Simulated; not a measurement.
## Charge state +2 of B_i (6-fold void) in BP (F-43m)

How does the lattice of BP (F-43m) respond to B_i (6-fold void) at charge +2, and which states lie at the filling edge? The model is a cell of 54 host atoms with 1 B put in.

Method: plane-wave PAW DFT, r2SCAN; relaxation and single points of a defect supercell at fixed charge in a uniform background.

## Step 1: Set-up

The cell holds 55 atoms: 28 B and 27 P. Its edges and angles: a = 9.623 Å, b = 9.623 Å, c = 9.623 Å, α = 60.0°, β = 60.0°, γ = 60.0°. It derives from BP (space group F-43m). Nearest the centre at fractional (0.792, 0.125, 0.292): B55 at 0.00 Å, P38 at 1.88 Å, B3 at 1.88 Å, B45 at 1.88 Å, P50 at 1.88 Å, P20 at 1.88 Å, B39 at 1.88 Å, P52 at 2.95 Å. The cell carries charge +2.

Structure file:

```xyz
55
Lattice="0.0000 6.8048 6.8048 6.8048 0.0000 6.8048 6.8048 6.8048 0.0000" Properties=species:S:1:pos:R:3 pbc="T T T"
B     0.0000    0.0000    0.0000
P     3.4024    3.4024    3.4024
B     2.2683    2.2683    0.0000
P     5.6707    5.6707    3.4024
B     4.5365    4.5365    0.0000
P     7.9389    7.9389    3.4024
B     2.2683    0.0000    2.2683
P     5.6707    3.4024    5.6707
B     4.5365    2.2683    2.2683
P     7.9389    5.6707    5.6707
B     6.8048    4.5365    2.2683
P    10.2072    7.9389    5.6707
B     4.5365    0.0000    4.5365
P     7.9389    3.4024    7.9389
B     6.8048    2.2683    4.5365
P    10.2072    5.6707    7.9389
B     9.0731    4.5365    4.5365
P    12.4755    7.9389    7.9389
B     0.0000    2.2683    2.2683
P     3.4024    5.6707    5.6707
B     2.2683    4.5365    2.2683
P     5.6707    7.9389    5.6707
B     4.5365    6.8048    2.2683
P     7.9389   10.2072    5.6707
B     2.2683    2.2683    4.5365
P     5.6707    5.6707    7.9389
B     4.5365    4.5365    4.5365
P     7.9389    7.9389    7.9389
B     6.8048    6.8048    4.5365
P    10.2072   10.2072    7.9389
B     4.5365    2.2683    6.8048
P     7.9389    5.6707   10.2072
B     6.8048    4.5365    6.8048
P    10.2072    7.9389   10.2072
B     9.0731    6.8048    6.8048
P    12.4755   10.2072   10.2072
B     0.0000    4.5365    4.5365
P     3.4024    7.9389    7.9389
B     2.2683    6.8048    4.5365
P     5.6707   10.2072    7.9389
B     4.5365    9.0731    4.5365
P     7.9389   12.4755    7.9389
B     2.2683    4.5365    6.8048
P     5.6707    7.9389   10.2072
B     4.5365    6.8048    6.8048
P     7.9389   10.2072   10.2072
B     6.8048    9.0731    6.8048
P    10.2072   12.4755   10.2072
B     4.5365    4.5365    9.0731
P     7.9389    7.9389   12.4755
B     6.8048    6.8048    9.0731
P    10.2072   10.2072   12.4755
B     9.0731    9.0731    9.0731
P    12.4755   12.4755   12.4755
B     2.8353    7.3719    6.2377
```

Screening for the image-charge correction: ε∞ = 9.31, ε0 = 9.42, computed on the host (DFPT, PBEsol, on the r2SCAN cell), and a cell off the functional's own equilibrium shifts the ionic part.

The cell's shortest repeat is 9.6 Å.

The run is spin-polarised, with the moment locked to 1 μB.

## Step 2: Relaxation, r2SCAN

Each atom starts 0.05 Å or so off its site in a random direction: a symmetric start keeps its symmetry, and would miss off-centre moves and Jahn–Teller distortions. Forces are taken on a 2×2×2 shifted mesh. The cell holds 2 electrons fewer than the neutral one, with a uniform background that keeps it neutral on the whole. The electron count is odd, so at least one spin is unpaired; this run locks the moment at 1 μB.

File qp2_M1.relax/input.yaml:

```yaml
crystal:
  lattice:
    - [0.0, 2.26826757, 2.26826757]
    - [2.26826757, 0.0, 2.26826757]
    - [2.26826757, 2.26826757, 0.0]
  atoms:
    - { symbol: B, position: [0.0, 0.0, 0.0] }
    - { symbol: P, position: [0.75, 0.75, 0.75] }
  supercell: [3, 3, 3]
  defects:
    - { interstitial: { symbol: B, position: [0.791667, 0.125, 0.291667] } }
total_charge: 2
basis:
  ecutwfc: 500
  xc_grid: 2
hamiltonian:
  xc: r2scan
kpoints:
  mp_grid: { grid: [2, 2, 2], shift: [0.5, 0.5, 0.5] }
magnetization:
  spin_polarized: true
  initial_magnetization: 1
  spin_locking: { lock_magnetization: hard }
scf:
  occupations: { method: fixed }
  max_iter: 100
output:
  forces: true
  charged_corrections: { epsilon: 9.31, static_epsilon: 9.42 }
relax:
  f_tol: 0.02
  max_steps: 80
  random_displacement: { amplitude: 0.05, seed: 1398 }
checkpoint:
  write: "../qp2_M1.relax.run"
  compress: false
  write_wavefunctions: true
  write_every: 100000
```

Command:

```console
dft run input.yaml --threads 4 --pin off --max-ram 7536MiB --backend cpu --events-out ev --progress --plain --runs-dir out
```

Numbers of over 12 decimals in the logs are rounded to 6 here.

Log:

```text
[... repeated set-up lines and file paths are left out, and long positions are rounded to six places ...]
Warning: This run holds its total moment fixed (magnetization.spin_locking.lock_magnetization: hard) and mixes its density by anderson or broyden (scf.mixing.algorithm, typed or taken by auto). [...]
Engine: dft, aarch64-unknown-linux-gnu
Pseudopotentials: kind: paw
Pseudopotential: B, paw, valence charge 3, recommended cutoff 500 eV (meta_gga), B.paw
Pseudopotential: P, paw, valence charge 5, recommended cutoff 500 eV (meta_gga), P.paw
Functional definition: r2SCAN
  parameter k0 = 0.174
  parameter k1 = 0.065
  parameter a1 = 4.9479
  exchange = r2scan_x(k0 = k0, k1 = k1, a1 = a1)
  correlation = r2scan_c
Crystal: 55 atoms, lattice volume = 630.197 Å³
Basis set: ecut = 500 eV, 16049 PW (Γ), exchange–correlation on 144×144×144 points (8 copies of the dense FFT grid, shifted against one another)
Bands: 164, of which v1, the nominal top of the filled ones, is band 109 counted from 1 (108 counted from 0)
Symmetry: 1 space group operations
k-points: 4 of 8 (time reversal used)
Non-local potential: B, projectors of the file, l = 0: 2, l = 1: 2, l = 2: 1
Non-local potential: P, projectors of the file, l = 0: 2, l = 1: 2, l = 2: 2
PAW form: soft (Blöchl's): semilocal exchange-correlation on the pseudo side does not see the compensation charge
PAW frozen core: B, regenerated for the run's functional (the file was generated under x = pbe(κ = 0.804, μ = 0.219515), c = pbe(β = 0.066725))
PAW frozen core: P, regenerated for the run's functional (the file was generated under x = pbe(κ = 0.804, μ = 0.219515), c = pbe(β = 0.066725))
PAW one-centre angular grid: B, 302 points (default); XC on 160 Gauss nodes
PAW one-centre angular grid: P, 302 points (default); XC on 160 Gauss nodes
Initial density: superposition of atomic densities (chi_scale 0.1, normalization cell)
Starting moments: Σ|m| = 1 μB on 55 of 55 sites
Initial wavefunctions: pseudopotential atomic-orbital guess
Functional: x = r2scan, c = r2scan; τ floored in thin density (d = 2e-4 eV/Å³)
SCF iter   1: F=—  HF=-24929.312143 eV  |F-HF|=—  |Δ(HF+E_count)|=         —  Δρ=4.31e-2 (↑4.31e-2 ↓4.27e-2)  dr2=4.92e1  dr2_τ=1.38e0  dr2_m=4.65e-2  M=1.000 μB ∫|m|=1.001 μB  β_m=1.20  ethr=3.10e-3  ⟨swp⟩=5.0  Hψ=4618  notcnv=0  defer=406
preconditioner: auto → Resta (q_TF=auto, 2.284 Å⁻¹)  ε∞=4.5  [insulator: Δε(μ)=0.151 eV  Ē_g=11.650 eV  n_scr=136 (ndim 8)  ℏωp=21.8 eV  f_vac=0.000  ε∞_Penn≈4.5]
spin=Collinear: Resta preconditioning applied to the charge; magnetization (m = ρ↑ − ρ↓) channel mixes plain (no charge-response kernel on spin).
SCF iter   2: F=—  HF=-24922.267147 eV  |F-HF|=—  |Δ(HF+E_count)|=    7.04e0  Δρ=2.98e-2 (↑2.97e-2 ↓2.98e-2)  dr2=2.25e1  dr2_τ=4.06e-2  dr2_m=8.60e-3  M=1.000 μB ∫|m|=1.105 μB  β_m=1.20  ethr=3.10e-3  ⟨swp⟩=2.5  Hψ=2244  notcnv=0  defer=422  κ⁻¹=1.0e0(r=1)
SCF iter   3: F=—  HF=-24918.671240 eV  |F-HF|=—  |Δ(HF+E_count)|=    3.60e0  Δρ=1.04e-2 (↑1.04e-2 ↓1.02e-2)  dr2=2.44e0  dr2_τ=1.04e-2  dr2_m=8.89e-3  M=1.000 μB ∫|m|=1.265 μB  β_m=1.20  ethr=3.10e-3  ⟨swp⟩=3.0  Hψ=1824  notcnv=0  defer=427  κ⁻¹=5.8e-2(r=2)
SCF iter   4: F=—  HF=-24918.654985 eV  |F-HF|=—  |Δ(HF+E_count)|=   1.63e-2  Δρ=5.11e-3 (↑5.11e-3 ↓5.06e-3)  dr2=6.74e-1  dr2_τ=1.74e-3  dr2_m=3.09e-4  M=1.000 μB ∫|m|=1.201 μB  β_m=1.20  ethr=1.13e-3  ⟨swp⟩=3.6  Hψ=1889  notcnv=0  defer=427  κ⁻¹=8.0e-3(r=3)
SCF iter   5: F=—  HF=-24918.618249 eV  |F-HF|=—  |Δ(HF+E_count)|=   3.67e-2  Δρ=1.14e-3 (↑1.14e-3 ↓1.08e-3)  dr2=2.06e-2  dr2_τ=5.26e-4  dr2_m=9.36e-4  M=1.000 μB ∫|m|=1.142 μB  β_m=1.20  ethr=3.11e-4  ⟨swp⟩=3.5  Hψ=1862  notcnv=0  defer=428  κ⁻¹=6.5e-4(r=4)
SCF iter   6: F=—  HF=-24918.628143 eV  |F-HF|=—  |Δ(HF+E_count)|=   9.89e-3  Δρ=7.24e-4 (↑7.24e-4 ↓7.15e-4)  dr2=7.10e-3  dr2_τ=2.50e-4  dr2_m=5.83e-5  M=1.000 μB ∫|m|=1.162 μB  β_m=1.20  ethr=9.48e-6  ⟨swp⟩=3.5  Hψ=1939  notcnv=0  defer=428  κ⁻¹=8.9e-5(r=5)
SCF iter   7: F=—  HF=-24918.630429 eV  |F-HF|=—  |Δ(HF+E_count)|=   2.29e-3  Δρ=3.52e-4 (↑3.46e-4 ↓3.52e-4)  dr2=1.36e-3  dr2_τ=4.90e-5  dr2_m=4.27e-5  M=1.000 μB ∫|m|=1.173 μB  β_m=1.20  ethr=3.27e-6  ⟨swp⟩=3.0  Hψ=2104  notcnv=0  defer=428  κ⁻¹=4.5e-5(r=6)
SCF iter   8: F=—  HF=-24918.631463 eV  |F-HF|=—  |Δ(HF+E_count)|=   1.03e-3  Δρ=1.22e-4 (↑1.02e-4 ↓1.22e-4)  dr2=2.08e-4  dr2_τ=2.39e-6  dr2_m=1.02e-5  M=1.000 μB ∫|m|=1.171 μB  β_m=1.20  ethr=6.27e-7  ⟨swp⟩=2.0  Hψ=1779  notcnv=0  defer=428  κ⁻¹=4.5e-6(r=7)
SCF iter   9: F=—  HF=-24918.631550 eV  |F-HF|=—  |Δ(HF+E_count)|=   8.67e-5  Δρ=5.47e-5 (↑4.95e-5 ↓5.47e-5)  dr2=4.81e-5  dr2_τ=4.50e-7  dr2_m=1.45e-6  M=1.000 μB ∫|m|=1.168 μB  β_m=1.20  ethr=9.60e-8  ⟨swp⟩=2.4  Hψ=1778  notcnv=0  defer=428  κ⁻¹=2.0e-6(r=8)
SCF iter  10: F=—  HF=-24918.631562 eV  |F-HF|=—  |Δ(HF+E_count)|=   1.24e-5  Δρ=1.23e-5 (↑1.23e-5 ↓1.22e-5)  dr2=2.37e-6  dr2_τ=1.19e-7  dr2_m=1.48e-7  M=1.000 μB ∫|m|=1.167 μB  β_m=1.20  ethr=4.61e-9  ⟨swp⟩=3.0  Hψ=4195  notcnv=0  κ⁻¹=1.4e-7(r=8)
SCF iter  11: F=-24918.631559 eV  HF=-24918.631560 eV  |F-HF|=1.16e-6  |Δ(HF+E_count)|=   1.87e-6  Δρ=6.86e-6 (↑6.27e-6 ↓6.86e-6)  dr2=7.08e-7  dr2_τ=4.25e-8  dr2_m=2.94e-8  M=1.000 μB ∫|m|=1.167 μB  ethr=1.09e-9  ⟨swp⟩=3.4  Hψ=3083  notcnv=0
SCF 1 converged in 11 iterations: F = -24918.631559 eV  dr2 = 7.08e-7
  greatest PAW one-centre occupation: 0.777 electrons in one spin orbital (limit 2), on the P atom at site 33 (counted from 0), in its partial waves of l = 0
relax step   1: F+E_penalty+E_count = -24918.63155890 eV  Δ(F+E_penalty+E_count) = +0.000e0 eV  max|allowed force component| = 3.901e0 eV/Å  Δτ_max = 0.0000 Å  (11 SCF iters, dr2 threshold 1.00e-5 eV, accepted)
[... the SCF cycles and remarks between the steps are left out from here to the last step ...]
relax step   2: F+E_penalty+E_count = -24920.39240627 eV  Δ(F+E_penalty+E_count) = -1.761e0 eV  max|allowed force component| = 1.771e0 eV/Å  Δτ_max = 0.0943 Å  (7 SCF iters, dr2 threshold 1.00e-4 eV, accepted)
relax step   3: F+E_penalty+E_count = -24920.82471592 eV  Δ(F+E_penalty+E_count) = -4.323e-1 eV  max|allowed force component| = 2.337e-1 eV/Å  Δτ_max = 0.2000 Å  (8 SCF iters, dr2 threshold 1.00e-4 eV, accepted)
relax step   4: F+E_penalty+E_count = -24920.82927293 eV  Δ(F+E_penalty+E_count) = -4.557e-3 eV  max|allowed force component| = 2.141e-1 eV/Å  Δτ_max = 0.0836 Å  (9 SCF iters, dr2 threshold 3.41e-6 eV, accepted)
relax step   5: F+E_penalty+E_count = -24920.84560824 eV  Δ(F+E_penalty+E_count) = -1.634e-2 eV  max|allowed force component| = 1.336e-2 eV/Å  Δτ_max = 0.0446 Å  (9 SCF iters, dr2 threshold 2.86e-6 eV, accepted)
iter 1 solved again at ethr=2.00e-11 eV; its pass at ethr=3.10e-3 eV (dr2=4.35e-8 eV) is discarded
SCF iter   1: F=—  HF=-24920.845608 eV  |F-HF|=—  |Δ(HF+E_count)|=         —  Δρ=1.62e-6 (↑1.62e-6 ↓1.62e-6)  dr2=4.34e-8  dr2_τ=5.24e-10  dr2_m=1.48e-9  M=1.000 μB ∫|m|=1.181 μB  β_m=1.20  ethr=2.00e-11  ⟨swp⟩=1.0  Hψ=3088  notcnv=0  defer=428
SCF iter   2: F=-24920.845608 eV  HF=-24920.845608 eV  |F-HF|=1.48e-8  |Δ(HF+E_count)|=   1.85e-8  Δρ=1.20e-6 (↑1.20e-6 ↓1.17e-6)  dr2=2.45e-8  dr2_τ=2.04e-10  dr2_m=1.56e-10  M=1.000 μB ∫|m|=1.181 μB  ethr=2.00e-11  ⟨swp⟩=1.9  Hψ=3127  notcnv=0
SCF 6 converged in 2 iterations: F = -24920.845608 eV  dr2 = 2.45e-8
relax step   6: F+E_penalty+E_count = -24920.84560824 eV  Δ(F+E_penalty+E_count) = -7.534e-9 eV  max|allowed force component| = 1.336e-2 eV/Å  Δτ_max = 0.0000 Å  (2 SCF iters, accepted)
NSCF: frozen V_eff on 4 k-points
the band table was solved once a step of the walk had ended and its energy, with any forces and stress, was formed, with the checks that follow a solve (7762 applications of the Hamiltonian). They found nothing against the state; [...]
iter 1 solved again at ethr=1.13e-11 eV; its pass at ethr=3.10e-3 eV (dr2=2.45e-8 eV) is discarded
SCF iter   1: F=—  HF=-24920.845608 eV  |F-HF|=—  |Δ(HF+E_count)|=         —  Δρ=1.20e-6 (↑1.20e-6 ↓1.17e-6)  dr2=2.45e-8  dr2_τ=2.04e-10  dr2_m=1.58e-10  M=1.000 μB ∫|m|=1.181 μB  β_m=1.20  ethr=1.13e-11  ⟨swp⟩=1.0  Hψ=3656  notcnv=0
SCF iter   2: F=-24920.845608 eV  HF=-24920.845608 eV  |F-HF|=9.47e-9  |Δ(HF+E_count)|=   7.66e-9  Δρ=9.15e-7 (↑9.15e-7 ↓8.98e-7)  dr2=1.43e-8  dr2_τ=1.13e-10  dr2_m=2.83e-11  M=1.000 μB ∫|m|=1.181 μB  ethr=1.13e-11  ⟨swp⟩=2.5  Hψ=2221  notcnv=0
SCF 7 converged in 2 iterations: F = -24920.845608 eV  dr2 = 1.43e-8
NSCF: frozen V_eff on 4 k-points
the band table was solved once a step of the walk had ended and its energy, with any forces and stress, was formed, with the checks that follow a solve (4798 applications of the Hamiltonian). They found nothing against the state; [...]
SCF converged after 2 iterations
Stability not checked: this state was not tested for a lower state beside it, because the mixer in use, unlike msr1, does not test its closes by its own steps (another_mixer; see scf.mixing.algorithm and scf.lower_state_search)
Magnetization: 1.0000 μB (109.0000 up, 108.0000 down)
Absolute magnetization: 1.1840 μB (∫|ρ↑−ρ↓|, with the PAW one-centre terms)
Spin contamination: 0.0107 ħ² per cell (⟨S²⟩ above its minimum at these occupations)
Per-site moments (μB) at R_I (Å): [(0.00997921, 0.798187), (-0.000674637, 0.806784), (0.00149637, 0.762012), [... 52 left out ...]
Free energy (F): -24920.845608 eV
Harris-Foulkes:  -24920.845608 eV  (|F-HF|=9.47e-9)
Internal energy: -24920.845608 eV  (E = F + TS)
E sigma→0 (E₀):  -24920.845608 eV
Fermi energy:    9.258164 (↑ 9.258164, ↓ 9.149927) eV
--- Per-component energies (eV) ---
  E_band       = 533.728873
  E_kinetic    = 3300.555903
  E_local      = -1812.114404  (includes V_loc(G=0)·N_el)
  E_nonlocal   = 1196.628050
  E_hartree    = 467.864209
  E_xc         = -2470.923310
  E_vxc        = -2932.778498  (∫ρ·V_xc dr)
  E_paw        = -17785.856615  (= ΣΔE_a)
  E_vpaw       = -288.192734  (= ΣTr[D̂ρ^β])
  E_aug_tail   = -0.000028  (compensation charges beyond the density's cutoff)
  E_vtau       = 133.902117  (kinetic-family band-sum trace: ∫τ·v_τ [+ j·A + Jᵃ·Aᵃ] dr)
  E_ewald      = -7814.030297
  E_core_change = -2.969116  (= ΣΔE_core)
  E_smearing   = -0.000000  (= −TS)
  E_closure    = 0.000000  (closes the sum)
  E_deformation_potential = 32.946970  (in the stress; not in F)
  Σ components = -24920.845608   (vs F -24920.845608, Δ=0.00e0)
--- Forces (eV/Å), atoms counted from 1 ---
  atom   1  B     -0.00235830    -0.00392687     0.00440284
  atom   2  P     -0.00791536     0.00318035     0.00070349
  atom   3  B      0.00751061     0.01003908    -0.00917838
  [... 16 atoms left out ...]
  atom  20  P     -0.00164920    -0.01282755    -0.00448720
  [... 1 atom left out ...]
  atom  22  P      0.00073784     0.00887477    -0.01005978
  [... 15 atoms left out ...]
  atom  38  P     -0.00066058    -0.00699143     0.01205225
  atom  39  B     -0.00169771     0.00601879    -0.00395341
  [... 1 atom left out ...]
  atom  41  B      0.01088608     0.00737142    -0.00783338
  [... 3 atoms left out ...]
  atom  45  B      0.01329479     0.00321257    -0.00823005
  [... 4 atoms left out ...]
  atom  50  P     -0.01042396     0.00139979    -0.00953945
  [... 1 atom left out ...]
  atom  52  P      0.00234941     0.00297687    -0.00696237
  [... 2 atoms left out ...]
  atom  55  B      0.00008772     0.00110325     0.00702716
  max |Σ_I F_I| component: 1.31e-3 eV/Å
--- Charged-cell corrections in eV (Makov–Payne, q = +2.000 e, ε = 9.420) ---
  F (periodic)     = -24920.845608  (uncorrected; the corrections below are reported, never added to it)
  E_corr1          = +1.029939  (monopole, q²α_M/2εL)
  F Makov-Payne    = -24919.815669  (F + E_corr1; no measured alignment; for a localised charge, not one spread in a band: unchecked)
  no potential alignment in this run, which stands beside a crystal: run the host's input off dft write-host-input, and read the two finished runs by dft place-levels (neither reads a slab, a wire or a sheet, whose cell leaves a vacuum)
--- Band table (eV; the first three rows and the last of 8) ---
  k-point 0 ↑: bands = ["-7.3773", "-6.2206", "-5.5752", "-5.3730", [... 156 left out ...] "15.6109", "15.7574", "16.2911", "16.5437"]
  k-point 1 ↑: bands = ["-7.2855", "-6.1946", "-5.9303", "-5.5807", [... 156 left out ...] "15.7811", "15.8191", "15.9041", "15.9302"]
  [... further k-points left out ...]
--- Relaxed structure (6 steps of the walk, 6 accepted, 0 SCFs on fresh bases) ---
  F+E_penalty+E_count = -24920.84560824 eV   max|allowed force component| = 1.336e-2 eV/Å
  atoms:
    - { symbol: B, position: [0.002785, 0.001684, -0.006691] }
    - { symbol: P, position: [0.250696, 0.250046, 0.249184] }
    - { symbol: B, position: [-0.004083, -0.000440, 0.339445] }
    [... 16 atoms left out ...]
    - { symbol: P, position: [0.578451, 0.258053, 0.239520] }
    [... 1 atom left out ...]
    - { symbol: P, position: [0.581278, 0.248641, 0.589461] }
    [... 15 atoms left out ...]
    - { symbol: P, position: [0.924664, 0.258332, 0.239383] }
    - { symbol: B, position: [0.665620, -0.000447, 0.339334] }
    [... 1 atom left out ...]
    - { symbol: B, position: [0.665033, -0.001176, 0.671680] }
    [... 3 atoms left out ...]
    - { symbol: B, position: [0.665834, 0.329607, 0.339455] }
    [... 4 atoms left out ...]
    - { symbol: P, position: [0.924254, 0.912333, 0.239449] }
    [... 1 atom left out ...]
    - { symbol: P, position: [0.914820, 0.915083, 0.589471] }
    [... 2 atoms left out ...]
    - { symbol: B, position: [0.785555, 0.119326, 0.310593] }
```

Wall time 6.8 min (4 threads of Arm Neoverse V1, shared host); peak memory 3.6 GiB; 27 min of CPU time.

Step by step:

```tsv
step	energy less that of the first step (eV)	largest force component (eV/Å)
1	0.0000	3.9007
2	-1.7608	1.7709
3	-2.1932	0.2337
4	-2.1977	0.2141
5	-2.2140	0.0134
6	-2.2140	0.0134
```

The atoms that moved most (Å, from the sites as typed, ahead of the random displacement, the mean shift of all atoms taken out):

```tsv
atom	dx	dy	dz	length
B55	0.085	0.086	-0.083	0.146
P38	-0.020	-0.019	0.109	0.112
P50	-0.106	-0.022	0.020	0.110
P20	-0.021	-0.106	0.019	0.110
B7	-0.028	-0.028	0.040	0.056
B1	-0.039	-0.028	0.028	0.056
B43	-0.028	-0.038	0.028	0.055
B9	0.036	0.035	0.008	0.051
```

The largest force component ends at 0.0134 eV/Å, within the tolerance of 0.02 eV/Å. The energy fell by 2.21 eV, counted from the randomly displaced start.

Neighbours of B55 at the end:

```tsv
atom	distance (Å)
B45	1.847
B3	1.847
B39	1.852
P38	2.002
P50	2.002
P20	2.003
B41	2.837
P52	2.869
P22	2.869
P34	2.871
```

[end of part 1 of 2]

[Logs are printed without paths, hosts, clocks, repeated set-up lines and the standing remarks that a program may print on its own settings, such as how far it seeks lower states.]

[Hosts, paths, dates, database ids (printed as entryN), source tags and the programs' standing remarks are cut or masked in the printed files.]

[A defect's name tells the site on which it was built; relaxed atoms can leave that site.]

[For some hosts the program warned that the k-mesh of the response run may be too coarse for force constants and the static dielectric constant; such warnings are not shown here.]
